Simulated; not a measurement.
# Charge state +1 of Zn_Ga in GaP (F-43m)

Wanted: the geometry of Zn_Ga at charge +1 in GaP (F-43m), and the states that it brings. We take a cell of 54 host atoms with 1 Ga taken out and 1 Zn put in.

Calculated with an electronic-structure code; plane-wave PAW DFT, r2SCAN and HSE06; relaxation and single points of a defect supercell at fixed charge in a uniform background.

This is a report of a sequence of runs, with most program output left out.

In doubt: the hybrid run may have settled on a false gap or state (step 4), so the values of those runs are not to be relied on.

## 1. Starting point

The cell holds 54 atoms: 26 Ga, 27 P and 1 Zn. Cell: a = 11.565 Å, b = 11.565 Å, c = 11.565 Å, α = 60.0°, β = 60.0°, γ = 60.0°. It derives from GaP (space group F-43m). Nearest the centre at fractional (0.667, 0.333, 0.667): Zn47 at 0.00 Å, P24 at 2.36 Å, P40 at 2.36 Å, P28 at 2.36 Å, P22 at 2.36 Å, Ga41 at 3.85 Å, Ga11 at 3.85 Å, Ga5 at 3.85 Å. The cell carries charge +1.

Coordinates:

```xyz
54
Lattice="0.0000 8.1774 8.1774 8.1774 0.0000 8.1774 8.1774 8.1774 0.0000" Properties=species:S:1:pos:R:3 pbc="T T T"
Ga    0.0000    0.0000    0.0000
P     4.0887    4.0887    4.0887
Ga    2.7258    2.7258    0.0000
P     6.8145    6.8145    4.0887
Ga    5.4517    5.4517    0.0000
P     9.5404    9.5404    4.0887
Ga    2.7258    0.0000    2.7258
P     6.8145    4.0887    6.8145
Ga    5.4516    2.7258    2.7258
P     9.5403    6.8145    6.8145
Ga    8.1774    5.4517    2.7258
P    12.2662    9.5404    6.8145
Ga    5.4517    0.0000    5.4517
P     9.5404    4.0887    9.5404
Ga    8.1774    2.7258    5.4517
P    12.2662    6.8145    9.5404
Ga   10.9033    5.4517    5.4517
P    14.9920    9.5404    9.5404
Ga    0.0000    2.7258    2.7258
P     4.0887    6.8145    6.8145
Ga    2.7258    5.4516    2.7258
P     6.8145    9.5403    6.8145
Ga    5.4517    8.1774    2.7258
P     9.5404   12.2662    6.8145
Ga    2.7258    2.7258    5.4516
P     6.8145    6.8145    9.5403
Ga    5.4516    5.4516    5.4516
P     9.5403    9.5403    9.5403
Ga    8.1774    8.1774    5.4516
P    12.2662   12.2662    9.5403
Ga    5.4517    2.7258    8.1774
P     9.5404    6.8145   12.2662
Ga    8.1774    5.4516    8.1774
P    12.2662    9.5403   12.2662
Ga   10.9033    8.1774    8.1774
P    14.9920   12.2662   12.2662
Ga    0.0000    5.4517    5.4517
P     4.0887    9.5404    9.5404
Ga    2.7258    8.1774    5.4517
P     6.8145   12.2662    9.5404
Ga    5.4517   10.9033    5.4517
P     9.5404   14.9920    9.5404
Ga    2.7258    5.4517    8.1774
P     6.8145    9.5404   12.2662
Ga    5.4516    8.1774    8.1774
P     9.5403   12.2662   12.2662
Zn    8.1774   10.9033    8.1774
P    12.2662   14.9920   12.2662
Ga    5.4517    5.4517   10.9033
P     9.5404    9.5404   14.9920
Ga    8.1774    8.1774   10.9033
P    12.2662   12.2662   14.9920
Ga   10.9033   10.9033   10.9033
P    14.9920   14.9920   14.9920
```

The host's dielectric constants go in as inputs: 10.68 for the electrons alone, 12.72 with the ions, computed on the host (DFPT, PBEsol).

The cell's shortest repeat is 11.6 Å.

## 2. Geometry, r2SCAN

Each atom starts 0.05 Å or so off its site in a random direction: a symmetric start keeps its symmetry, and would miss off-centre moves and Jahn–Teller distortions. Forces are taken on a 2×2×2 shifted mesh. The cell holds 1 electron fewer than the neutral one, with a uniform background that keeps it neutral on the whole.

Contents of qp1.relax/input.yaml:

```yaml
crystal:
  lattice:
    - [0.0, 2.7258125, 2.7258125]
    - [2.7258125, 0.0, 2.7258125]
    - [2.7258125, 2.7258125, 0.0]
  atoms:
    - { symbol: Ga, position: [0.0, 0.0, 0.0] }
    - { symbol: P, position: [0.75, 0.75, 0.75] }
  supercell: [3, 3, 3]
  defects: [{ substitution: { at: 46, symbol: Zn } }]
total_charge: 1
basis:
  ecutwfc: 500
  xc_grid: 2
hamiltonian:
  xc: r2scan
  pseudopotentials: { kind: paw, paw: { folder: soft_1 } }
kpoints:
  mp_grid: { grid: [2, 2, 2], shift: [0.5, 0.5, 0.5] }
scf:
  occupations: { method: fixed }
  max_iter: 60
output:
  forces: true
  charged_corrections:
    epsilon: 10.68
    static_epsilon: 12.72
    defect_position: [0.666667, 0.333333, 0.666667]
relax:
  f_tol: 0.02
  max_steps: 60
  random_displacement: { amplitude: 0.05, seed: 5700 }
checkpoint:
  write: "../qp1.relax.run"
  compress: false
  write_wavefunctions: true
  write_every: 100000
```

On the command line:

```bash
> dft run input.yaml --threads 32 --pin off --max-ram 84787MiB --backend cuda --events-out ev --progress --plain --runs-dir out --max-vram 78GiB
```

Wall time 10 s (1 × NVIDIA GB200 with 32 threads of Arm Neoverse V2, shared host); peak memory 3.2 GiB.

Step by step:

```csv
step,energy less that of the first step (eV),largest force component (eV/Å)
1,0.0000,1.0627
2,-0.7413,0.4737
3,-0.8545,0.0774
4,-0.8538,0.0965
5,-0.8618,0.0129
6,-0.8622,0.0091
```

Relaxation step 4 was tried and not accepted.

The atoms that moved most (Å, from the sites as typed, ahead of the random displacement, the mean shift of all atoms taken out):

```csv
atom,dx,dy,dz,length
Ga41,0.007,-0.025,0.004,0.027
Ga45,0.007,0.002,-0.024,0.026
P22,0.011,0.017,0.014,0.024
Ga29,-0.023,0.002,0.005,0.024
Ga53,-0.009,-0.018,-0.010,0.022
Zn47,-0.007,-0.018,-0.012,0.022
Ga43,-0.009,-0.011,-0.014,0.020
Ga9,0.012,-0.001,-0.015,0.019
```

The largest force component ends at 0.0091 eV/Å, within the tolerance of 0.02 eV/Å. The energy fell by 0.86 eV, counted from the randomly displaced start.

Neighbours of Zn47 at the end:

```csv
atom,distance (Å)
P22,2.316
P28,2.353
P24,2.363
P40,2.373
Ga29,3.829
Ga45,3.831
Ga35,3.834
Ga25,3.834
Ga41,3.834
Ga51,3.838
Ga9,3.839
Ga37,3.844
Ga5,3.845
Ga53,3.854
Ga43,3.858
Ga11,3.860
```

## 3. Levels and charges at this geometry

This run also reports how far each state near the gap is spread.

Contents of qp1.semi/input.yaml:

```yaml
crystal:
  checkpoint: "../qp1.relax.run"
  host: checkpoint
total_charge: 1
basis:
  ecutwfc: 500
  xc_grid: 2
hamiltonian:
  xc: r2scan
  pseudopotentials: { kind: paw, paw: { folder: soft_1 } }
kpoints:
  mp_grid: { grid: [2, 2, 2], shift: [0.5, 0.5, 0.5] }
scf:
  occupations: { method: fixed }
  max_iter: 60
output:
  forces: true
  charged_corrections:
    epsilon: 10.68
    static_epsilon: 12.72
    defect_position: [0.666667, 0.333333, 0.666667]
  eigenvalues: true
  eigenstates: { localisation: true }
checkpoint:
  read: "../qp1.relax.run"
  write: "../qp1.semi.run"
  compress: false
  write_wavefunctions: false
  write_every: 100000
```

Elapsed: 2.7 s, on 1 × NVIDIA GB200 with 32 threads; peak memory 2 GiB; 27 s of CPU time.

From eigenstates.tsv, first k-point; energies on the run's zero. The participation number counts the atoms that a state is spread over, of 54; bands count from 0.

```csv
spin,band,energy (eV),occupation,participation,largest share on,share
both,236,5.988,2.00,36.3,P42,0.05
both,237,5.995,2.00,35.9,P30,0.05
both,238,6.049,2.00,23.2,P22,0.14
both,239,6.221,2.00,34.0,P28,0.09
both,240,6.236,2.00,34.6,P40,0.08
both,241,6.788,2.00,36.5,P28,0.07
both,242,6.805,0.00,36.3,P40,0.07
both,243,8.970,0.00,49.2,Ga21,0.03
both,244,9.027,0.00,52.9,Ga31,0.02
both,245,9.029,0.00,52.8,Ga1,0.02
both,246,9.072,0.00,51.9,Ga29,0.03
```

## 4. Single point on the relaxed structure, HSE06

Exact exchange opens the gap and lessens the self-interaction that spreads bound carriers; this run is a single point, since a relaxation would cost many times more. This run also reports how far each state near the gap is spread.

qp1.hybm/input.yaml, as its differences from qp1.semi/input.yaml of step 3:

```diff
@@ -5,6 +5,6 @@
 basis:
-  ecutwfc: 500
+  ecutwfc: 420
   xc_grid: 2
 hamiltonian:
-  xc: r2scan
+  xc: hse06
   pseudopotentials: { kind: paw, paw: { folder: soft_1 } }
@@ -24,4 +24,3 @@
 checkpoint:
-  read: "../qp1.relax.run"
-  write: "../qp1.semi.run"
+  write: "../qp1.hybm.run"
   compress: false
```

The job ended after 34 s (1 × NVIDIA GB200 with 32 threads; peak memory 4.2 GiB).

Under HSE06 at a 2×2×2 shifted mesh the largest force component on this structure is 0.07 eV/Å.

From the caveats of place-levels on the HSE06 run of this state at a 2×2×2 shifted mesh, each cut to its opening words:

- charge +1: how wide its charge is, is not read beside other atoms or cores, and a band state would take no correction
- charge +1: a band-filling correction moves a carrier to the host's band edge, which changes its energy by -0.164 eV
- charge +1: filled levels lie above empty ones at the fixed electron count
- charge +1: flagged: frontier gap under zero transfer term shift

## 5. Summary of results

| Item | Value |
| --- | --- |
| charge | +1 |
| total moment | none, the run has no spin polarisation |
| energy gained in the first finished relaxation of this state as set up | 0.86 eV, from the randomly displaced start |
| largest displacement from the ideal sites (r2SCAN) | 0.03 Å |
| neighbours of Zn47 (r2SCAN) | P 2.32, P 2.35, P 2.36, P 2.37, Ga 3.83, Ga 3.83, Ga 3.83, Ga 3.83, Ga 3.83, Ga 3.84, Ga 3.84, Ga 3.84, Ga 3.84, Ga 3.85 Å |
| move of Zn47 off its site | 0.02 Å |
| states at the filling edge (r2SCAN, 2×2×2 shifted mesh) | highest filled above lowest empty |
| states at the filling edge (HSE06, 2×2×2 shifted mesh) | highest filled above lowest empty |

What this shows: At charge +1 the cell relaxes by 0.86 eV from its start (a figure that depends in part on that start) in its first finished relaxation; after the last one (r2SCAN) atoms stand up to 0.03 Å from the ideal sites. place-levels (HSE06) holds charge +1 at 0 μB (lowest) and 2 μB (0.09 eV over the lowest), and puts (+1/0) at -0.04 eV (with band filling) above the valence top, with a gap of 2.29 eV. The energy fell by 0.862 eV from the randomly displaced start; against the sites as typed, Ga41 ends farthest off, by 0.03 Å, once the mean shift is taken out. Under r2SCAN at a 2×2×2 shifted mesh, the highest filled level lies above the lowest empty one, over k-points or spin channels, which fixed occupations don't describe. Under r2SCAN at a 2×2×2 shifted mesh, the place-levels run that reads this state adds a band-filling term of -0.23 eV, which it does where it finds carriers beyond a band edge of the host. Under HSE06 at a 2×2×2 shifted mesh, the highest filled level lies above the lowest empty one, over k-points or spin channels, which fixed occupations don't describe. Under HSE06 at a 2×2×2 shifted mesh, the place-levels run that reads this state adds a band-filling term of -0.16 eV, which it does where it finds carriers beyond a band edge of the host. What this leaves open (r2SCAN results): r2SCAN makes the gap too small and tends to spread out bound carriers.

[Logs are printed without paths, hosts, clocks, repeated set-up lines and the standing remarks that a program may print on its own settings, such as how far it seeks lower states.]

[Hosts, paths, dates, database ids (printed as entryN), source tags and the programs' standing remarks are cut or masked in the printed files.]

[A defect's name tells the site on which it was built; relaxed atoms can leave that site.]

[For some hosts the program warned that the k-mesh of the response run may be too coarse for force constants and the static dielectric constant; such warnings are not shown here.]
